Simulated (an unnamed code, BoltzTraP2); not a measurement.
# Band extrema and thermoelectric coefficients of BaAlSiH, part 4 of 4

How do electrons and holes move in BaAlSiH? Find the band edges, their curvature and the transport coefficients against doping.

unnamed code; DFT LDA, scalar-relativistic, plane waves, PAW.

So far. Step 9 (Effective masses): The refined gap is 0.596 eV, 36 meV under the value on the ground-state mesh, which misses an extremum. Spin–orbit coupling is left out, and with these heavy atoms it can move the edges and change the masses. Step 10 (Transport from the interpolated bands): The thermal density-of-states mass of electrons, 1.2 mₑ, agrees with 1.1 mₑ from the curvature and the valley count.

## (11) The same bands in BoltzTraP2

A public code on the same bands checks the own sums.

This step: DFT LDA, scalar-relativistic, plane waves, PAW; rigid bands, constant relaxation time (BoltzTraP2 26.3.1).

The run is started by

```console
$ btp2 -vv -n 2 interpolate -m 5 -e -0.1 -E 0.1 boltztrap.boltztrap
$ btp2 -vv -n 2 integrate interpolation.bt2 250:800:250
```

Numbers of over 12 decimals in the logs are rounded to 6 here.

Log:

```text
[... loader messages cut ...]
INFO    │ successfully loaded a VASP calculation
INFO    │ Fermi energy: 0.283270
INFO    │ Number of independent second-order linear response tensors: 2
INFO    │ Nvalence (before BANDANA) = 18.0
INFO    │ BANDANA output
INFO    │ 6 0.149327 0.261904 True
INFO    │ 7 0.168768 0.261904 True
INFO    │ 8 0.235475 0.272236 True
INFO    │ 9 0.294312 0.393399 True
INFO    │ 10 0.332806 0.424187 True
INFO    │ 11 0.340535 0.445462 True
INFO    │ 12 0.362252 0.488876 True
INFO    │ 13 0.363417 0.499332 True
INFO    │ Nvalence (after BANDANA chops off low and high lying bands) = 6.0
INFO    │ there are 394 irreducible k points in the input
INFO    │ 1970 irreducible k points have been requested
INFO    │ 12 unique rotations
INFO    │ 23640 total k points in the sphere
INFO    │ 2109 irreducible k points have been generated
INFO    │ the interpolation took 0.404 s
INFO    │ about to save the results to <dir>
INFO    │ saving the results took 0.0779 s
INFO    │ successfully loaded a BT2 calculation
INFO    │ Fermi energy: 0.283270
INFO    │ sucessfully loaded interpolation.bt2
INFO    │ rebuilding the bands took 0.344 s
INFO    │ computing the DOS took 0.183 s
INFO    │ smoothing the DOS took 0.000595 s
INFO    │ Temperatures: [250. 500. 750.]
INFO    │ Fermi level from DFT: 0.283270
INFO    │ Refined Fermi level: 0.283201
INFO    │ Intrinsic chemical potential for each T: [0.2832006 0.2832006 0.2832006]
INFO    │ Chemical potentials: [0.17128967 0.17168511 0.17208056 0.172476   0.17287145 0.17326689
INFO    │  ...
INFO    │ computing the FD moments took 0.209 s
INFO    │ trace output file: interpolation.trace
INFO    │ conductivity/seebeck output file: interpolation.condtens
INFO    │ Hall coefficient output file: interpolation.halltens
INFO    │ JSON output file: interpolation.btj
```

Run time: 4.2 s. Hardware: 2 threads of Arm Neoverse V2, shared host; peak memory 0.52 GiB.

Resolved: 1.6 or more steps of the interpolation mesh to the thermal or Fermi wavevector, and some 400 points in the thermal shell; interpolated between the rows of .condtens and .halltens to the stated doping; y agrees with x. Transport, by row:

```
T (K)  doping (cm^-3, + holes)  mu - E_VBM (eV)  S x (uV/K)  S z (uV/K)  sigma/tau x (1/(Ω m s))  sigma/tau z (1/(Ω m s))  kappa_e/tau x (W/(m K s))  kappa_e/tau z (W/(m K s))  R_H xyz, B along z (cm³/C)  resolved by the mesh
  250                 -1.00e21           0.8244       -35.1       -42.2                  7.33e19                  2.92e19                    4.22e14                    1.81e14                    -0.00505                    no
  250                 -3.00e20           0.7069       -86.8       -64.2                  2.77e19                  9.59e18                    1.43e14                    5.86e13                     -0.0157                    no
  250                 -1.00e20           0.6492      -123.5      -119.9                  1.06e19                  4.20e18                    5.71e13                    2.00e13                     -0.0449                    no
  250                 -3.00e19           0.6083      -217.7        -204                  3.47e18                  1.43e18                    1.43e13                    6.22e12                      -0.139                    no
  250                 -1.00e19           0.5796      -316.3      -292.8                  1.12e18                  4.91e17                    4.29e12                    2.08e12                      -0.443                    no
  250                 -1.00e18           0.5274        -518      -488.4                  1.08e17                  4.96e16                    4.05e11                    2.07e11                       -4.67                    no
  250                  1.00e18           0.0634       472.3       442.9                  3.66e16                  2.83e16                    1.89e11                    1.16e11                        6.52                   yes
  250                  1.00e19           0.0093       278.1       247.6                  3.77e17                  2.81e17                    1.94e12                    1.18e12                       0.648                   yes
  250                  3.00e19          -0.0239       190.5       159.3                  1.20e18                  8.27e17                    6.08e12                    3.68e12                        0.21                    no
  250                  1.00e20          -0.0798       107.1          81                  4.35e18                  2.42e18                    2.40e13                    1.27e13                      0.0578                    no
  250                  3.00e20          -0.1696        49.8        45.6                  1.33e19                  5.74e18                    7.41e13                    3.49e13                      0.0154                    no
  250                  1.00e21          -0.3173        50.2        61.6                  3.53e19                  1.70e19                    2.29e14                    1.24e14                     0.00503                   yes
  500                 -1.00e21           0.8173       -66.4       -99.7                  7.09e19                  3.06e19                    7.62e14                    4.00e14                    -0.00508                    no
  500                 -3.00e20           0.6902      -134.5      -142.7                  2.58e19                  9.47e18                    2.41e14                    1.17e14                     -0.0162                    no
  500                 -1.00e20           0.6179      -211.5      -209.1                  9.35e18                  3.55e18                    8.45e13                    3.88e13                     -0.0473                   yes
  500                 -3.00e19           0.5563      -308.2      -302.2                  2.91e18                  1.13e18                    2.53e13                    1.16e13                      -0.155                    no
  500                 -1.00e19            0.506      -401.2      -393.7                  9.79e17                  3.85e17                    8.39e12                    3.85e12                      -0.465                    no
  500                 -1.00e18           0.4056      -595.8      -586.2                  9.88e16                  3.91e16                    1.06e12                    5.12e11                       -4.62                    no
  500                  1.00e18           0.1687       544.6       520.4                  4.18e16                  2.48e16                    9.40e11                    4.38e11                        5.51                   yes
  500                  1.00e19           0.0668       363.3       334.4                  4.15e17                  2.43e17                    4.14e12                    2.41e12                        0.57                   yes
  500                  3.00e19           0.0131       271.1       244.3                  1.26e18                  7.13e17                    1.26e13                    7.33e12                       0.187                   yes
  500                  1.00e20          -0.0593       175.8       157.3                  4.29e18                  2.19e18                    4.49e13                    2.59e13                      0.0529                    no
  500                  3.00e20          -0.1543       107.3       111.3                  1.24e19                  5.68e18                    1.51e14                    8.42e13                      0.0158                   yes
  500                  1.00e21          -0.2952          90         117                  3.43e19                  1.79e19                    4.66e14                    2.69e14                     0.00593                   yes
  750                 -1.00e21            0.804       -96.5      -142.3                  6.77e19                  3.28e19                    1.01e15                    6.16e14                    -0.00512                   yes
  750                 -3.00e20           0.6629      -175.8      -205.4                  2.38e19                  9.66e18                    3.14e14                    1.86e14                     -0.0166                    no
  750                 -1.00e20           0.5718      -261.1      -281.5                  8.42e18                  3.36e18                    1.07e14                    6.25e13                     -0.0491                   yes
  750                 -3.00e19           0.4866      -360.1      -376.6                  2.59e18                  1.04e18                    3.47e13                    2.01e13                      -0.162                   yes
  750                 -1.00e19           0.4144      -444.3      -456.8                  8.89e17                  3.56e17                    1.85e13                    1.05e13                       -0.47                   yes
  750                 -1.00e18           0.3054      -378.2      -333.7                  2.02e17                  8.57e16                    3.60e13                    1.86e13                       -1.53                    no
  750                  1.00e18           0.2559       -50.6        27.9                  1.54e17                  7.19e16                    4.61e13                    2.17e13                      -0.666                    no
  750                  1.00e19           0.1456       386.4       386.4                  4.22e17                  2.24e17                    2.28e13                    1.10e13                       0.477                   yes
  750                  3.00e19           0.0713       332.1       325.3                  1.21e18                  6.39e17                    2.62e13                    1.55e13                       0.181                   yes
  750                  1.00e20            -0.02       240.6       240.4                  3.98e18                  2.03e18                    7.29e13                    4.57e13                      0.0543                   yes
  750                  3.00e20          -0.1226       169.7       185.4                  1.13e19                  5.62e18                    2.20e14                    1.32e14                      0.0181                   yes
  750                  1.00e21          -0.2618       128.6       155.7                  3.20e19                  1.76e19                    6.15e14                    3.37e14                     0.00688                   yes
```

## (12) Outcome

```json
{
 "gap": "0.596 eV, indirect",
 "valence-band maximum": "A",
 "conduction-band minimum": "k = (0, 0.45, 0.18)",
 "electron masses (mₑ)": "0.141, 0.329, 0.866",
 "electron valleys": "6",
 "hole masses along [100], from the top branch down (mₑ)": "",
 "hole masses along [001], from the top branch down (mₑ)": "0.609",
 "Seebeck coefficient at 300 K, n-type 1e19 cm⁻³ (x, y, z)": "-329, -329, -316 µV/K",
 "Seebeck coefficient at 300 K, p-type 1e19 cm⁻³ (x, y, z)": "300, 300, 262 µV/K"
}
```

What this shows: BaAlSiH has an indirect gap of 0.60 eV at this level, from A to k = (0, 0.45, 0.18), with conductivity masses of 0.27 mₑ (from the curvature) for electrons and 0.79 mₑ (thermal average) for holes. The conduction valley is strongly anisotropic: its heaviest mass is 6.1 times its lightest. At 1e20 cm⁻³ and 300 K the power factor over τ is larger for electrons, by a factor of 3.8; equal relaxation times are assumed, which favours heavy bands. At low doping and high temperature, carriers excited across this gap cut the Seebeck coefficient and raise the Lorenz number. Between 1e17 and 1e18 cm⁻³ the Seebeck coefficient of holes falls by 198 µV/K, the (k/e) ln 10 = 198 µV/K a decade of a non-degenerate gas. Semilocal functionals usually give gaps that are too small, and light masses that are too light along with them. Spin–orbit coupling is left out, which can shift and split bands of the heavier elements.

[Launcher and loader lines and one remark on files are left out of these logs.]

[Logs are printed without paths, hosts, clocks, repeated set-up lines and the standing remarks that a program may print on its own settings, such as how far it seeks lower states.]

[Hosts, paths, dates, database ids (printed as entryN), source tags and the programs' standing remarks are cut or masked in the printed files.]
